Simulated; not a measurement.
# Charge state 0 of F_i (8-fold void) in LiF (Fm-3m), part 3 of 3

One charge state (0) of a self-interstitial in LiF (Fm-3m), run in a cell of 54 host atoms with 1 F put in.

Plane-wave PAW DFT, PBEsol and HSE06; relaxation and single points of a defect supercell.

So far. Step 4 (Single point): Under HSE06 at the zone centre alone, the highest filled state is spin up, spread over 4 of 55 atoms, and the lowest empty one, 3.81 eV above it, is spin down, spread over 3 of 55 atoms.

### 4. Single point (continued)

Level of this step: plane-wave PAW DFT, HSE06; single point of a supercell; PAW set soft_1.

Valence density in the ac plane at fractional y = 0.750, through the centre, with atoms of F within 0.45 Å of it. It is the smooth field of the valence electrons, not physical close to the nuclei.

Values in units of 1e0 e/Å³, 13 rows by 16 columns, each cell a mean:
```
0.1 0.2 0.6 0.5 0.2 0.3 0.2 0.4 0.4 0.2 0.3 0.1 0.1 0.4 0.5 0.2
0.4 0.2 1.2 2.1 0.7 0.1 0.1 0.8 1.8 0.8 0.1 0.1 0.1 1.2 5.6 3.9
1.4 0.2 0.3 1.0 0.7 0.2 0.1 0.2 1.0 0.9 0.2 0.1 0.0 0.4 4.4 7.5
0.5 0.1 0.1 0.1 0.2 0.1 0.1 0.1 0.1 0.2 0.1 0.1 0.0 0.1 0.3 0.8
0.1 0.1 0.2 0.2 0.1 0.1 0.1 0.2 0.2 0.1 0.2 0.1 0.2 0.2 0.1 0.1
0.1 0.3 1.1 1.3 0.3 0.1 0.1 0.8 1.5 0.6 0.1 0.1 0.4 1.4 1.0 0.2
0.1 0.1 0.7 1.9 0.9 0.2 0.1 0.4 1.4 1.2 0.3 0.1 0.2 1.1 1.6 0.5
0.1 0.0 0.1 0.3 0.3 0.1 0.0 0.1 0.2 0.3 0.2 0.1 0.0 0.1 0.3 0.2
0.1 0.1 0.1 0.1 0.2 0.2 0.1 0.2 0.1 0.1 0.2 0.1 0.1 0.1 0.1 0.2
0.1 0.3 0.8 0.7 0.2 0.2 0.2 0.7 1.1 0.4 0.1 0.1 0.4 1.0 0.6 0.2
0.1 0.2 1.0 2.0 0.8 0.1 0.1 0.5 1.8 1.2 0.2 0.1 0.3 1.6 1.8 0.4
0.1 0.0 0.2 0.5 0.5 0.1 0.0 0.1 0.3 0.5 0.2 0.1 0.1 0.3 0.6 0.3
0.1 0.1 0.1 0.1 0.1 0.1 0.1 0.1 0.1 0.1 0.2 0.0 0.0 0.1 0.1 0.1
```
Columns run along a (8.5 Å), rows up along c (8.5 Å). Atoms in or near the plane, at fractional coordinates: F at (0.93, 0.83).

### 5. Single point

The energy is taken again at one point at (¼, ¼, ¼), on the same structure.

The sampling is now one point at (¼, ¼, ¼).

File q0_M1.hybq/input.yaml:

```yaml
crystal:
  checkpoint: "../q0_M1.hrelax.run"
  host: checkpoint
basis:
  ecutwfc: 420
  xc_grid: 2
hamiltonian:
  xc: hse06
  pseudopotentials: { kind: paw, paw: { folder: soft_1 } }
kpoints:
  mp_grid: { grid: [1, 1, 1], shift: [0.25, 0.25, 0.25] }
magnetization:
  spin_polarized: true
  initial_magnetization: 1
  spin_locking: { lock_magnetization: hard }
scf:
  occupations: { method: fermi_dirac, width: 0.01 }
  max_iter: 100
output:
  forces: true
  charged_corrections:
    epsilon: 2.09
    static_epsilon: 9.46
    defect_position: [0.083333, 0.75, 0.75]
  eigenvalues: true
checkpoint:
  read: "../q0_M1.hrelax.run"
  write: "../q0_M1.hybq.run"
  compress: false
  write_wavefunctions: false
  write_every: 100000
```

Run with:

```bash
$ dft run input.yaml --threads 8 --pin off --max-ram 18841MiB --backend cpu --events-out ev --progress --plain --runs-dir out
```

Numbers of over 12 decimals in the logs are rounded to 6 here.

The log of the run:

```text
[...]
Warning: kpoints.mp_grid.shift: disabling space-group detection — at a shift other than 0 and half a step a hybrid functional's run that is held to the crystal's symmetry can end above its lowest state, and by default nothing tells of it, so the full k-mesh [...]
[...]
Crystal: 55 atoms, lattice volume = 434.138 Å³
Basis set: ecut = 420 eV, 8441 PW (Γ), exchange–correlation on 120×120×120 points (8 copies of the dense FFT grid, shifted against one another)
Bands: 194, of which v1, the nominal top of the filled ones, is band 139 counted from 1 (138 counted from 0)
Symmetry: 1 space group operations
k-points: 1
[...]
Frozen-core exchange: fock
[...]
SCF iter   7: F=-28237.934358 eV  HF=-28237.934372 eV  |F-HF|=1.36e-5  |Δ(HF+E_count)|=   3.05e-5  Δρ=5.37e-5 (↑2.58e-5 ↓5.37e-5)  dr2=1.56e-5  dr2_m=2.25e-6  M=1.000 μB ∫|m|=1.154 μB  ethr=3.42e-8  ⟨swp⟩=4.0  Hψ=732  notcnv=0
[...]
Internal energy: -28237.936480 eV  (E = F + TS)
E sigma→0 (E₀):  -28237.936480 eV
Fermi energy:    2.579397 (↑ 6.061015, ↓ 2.117177) eV
[...]
--- Forces (eV/Å), atoms counted from 1 ---
  atom   1  Li    -0.00188527    -0.00353116     0.00279783
  atom   2  F      0.00035658     0.00135644     0.00239091
  [... 2 atoms left out ...]
  atom   5  Li    -0.00058712    -0.00177319     0.00220255
  [... 6 atoms left out ...]
  atom  12  F      0.00874416    -0.00855026     0.00010978
  atom  13  Li     0.00137119     0.00880241     0.00228329
  [... 2 atoms left out ...]
  atom  16  F      0.00532573     0.00100583    -0.00396778
  atom  17  Li    -0.00909940    -0.00152538    -0.00226145
  atom  18  F      0.00094815     0.00019845    -0.00088566
  [... 16 atoms left out ...]
  atom  35  Li    -0.00099933     0.00052132     0.00025983
  [... 13 atoms left out ...]
  atom  49  Li     0.00166912     0.00054910    -0.00205869
  [... 4 atoms left out ...]
  atom  54  F     -0.00295602     0.00515118    -0.00070050
  atom  55  F      0.00186430    -0.00089577     0.00019198
  max |Σ_I F_I| component: 2.31e-5 eV/Å
--- Band table (eV) ---
[...]
[key lines of the parts left out:]
Magnetization: 1.0000 μB (139.0000 up, 138.0000 down)
Free energy (F): -28237.936480 eV
```

Wall time 97 s (8 threads of Arm Neoverse V2, shared host); peak memory 1.9 GiB.

Under HSE06 at one point at (¼, ¼, ¼) the largest force component on this structure is 0.02 eV/Å. Filled and empty levels lie 3.81 eV apart.

The largest moments in the atoms' spheres: F54 0.45, F55 0.39, F24 0.10, F12 0.07, Li5 0.00, Li49 0.00 μB.

From the caveats of place-levels on the HSE06 run of this state at one point at (¼, ¼, ¼), each cut to its opening words:

- charge 0 (1 μB): its alignment with the host at atomic sites is doubtful: a part of the defect, F at [0.7194, 0.9498, 0.8324], stands 2.59 Å off the defect's place or the [...]
- charge 0 (1 μB): its alignment with the host at atomic sites is doubtful: the mean over the far sites moves by +0.0911 eV from their farther parts to their nearer, more than [...]
- charge 0 (1 μB): its displacements don't fall off away from the defect: farther atoms stand 0.043 Å off the host's places
- charge 0 (1 μB): flagged: stability check not made

### 6. Outcome

```json
{
 "charge": "0",
 "total moment": "1.00 μB, locked in the input",
 "energy gained in the first finished relaxation of this state as set up": "7.00 eV, from the start as set up",
 "largest displacement from the places given at the start (HSE06)": "1.16 Å, counted against the far atoms",
 "neighbours of F55 (HSE06)": "Li 1.77, Li 1.77, F 1.82, Li 2.10, Li 2.10, F 2.18 Å",
 "highest filled state at the first k-point": "spin up, spread over 4 of 55 atoms",
 "lowest empty state at the first k-point": "3.81 eV above it, spin down, spread over 3 of 55 atoms",
 "largest moment in an atom's sphere": "0.45 μB on F54, 2.6 Å from the centre",
 "largest contact hyperfine coupling": "499 MHz (19F, F55)"
}
```

In words: At charge 0 the cell relaxes by 7.00 eV from its start (a figure that depends in part on that start) in its first finished relaxation; after the last one (HSE06) atoms stand up to 1.16 Å from the places given at the start; at the first k-point the highest filled state is spread over 4 of 55 atoms and the lowest empty one lies 3.81 eV above it. place-levels (HSE06) holds charge 0 at 1 μB, and puts (+1/0) at 1.45 eV and (0/−1) at 3.83 eV above the valence top, with a gap of 11.55 eV. The energy fell by 6.995 eV from the randomly displaced start; against the sites as typed, F55 ends farthest off, by 1.14 Å, once the mean shift is taken out. F55 ends 1.14 Å from where it was put, so the defect's name tells the start alone. Under HSE06, first to last step the energy falls by 0.053 eV; the largest move, 0.10 Å, is that of F54. Limits: one k-point off the zone centre stands for the whole zone; the images are only 8.5 Å apart.

[Logs are printed without paths, hosts, clocks, repeated set-up lines and the standing remarks that a program may print on its own settings, such as how far it seeks lower states.]

[Hosts, paths, dates, database ids (printed as entryN), source tags and the programs' standing remarks are cut or masked in the printed files.]

[A defect's name tells the site on which it was built; relaxed atoms can leave that site.]

[For some hosts the program warned that the k-mesh of the response run may be too coarse for force constants and the static dielectric constant; such warnings are not shown here.]
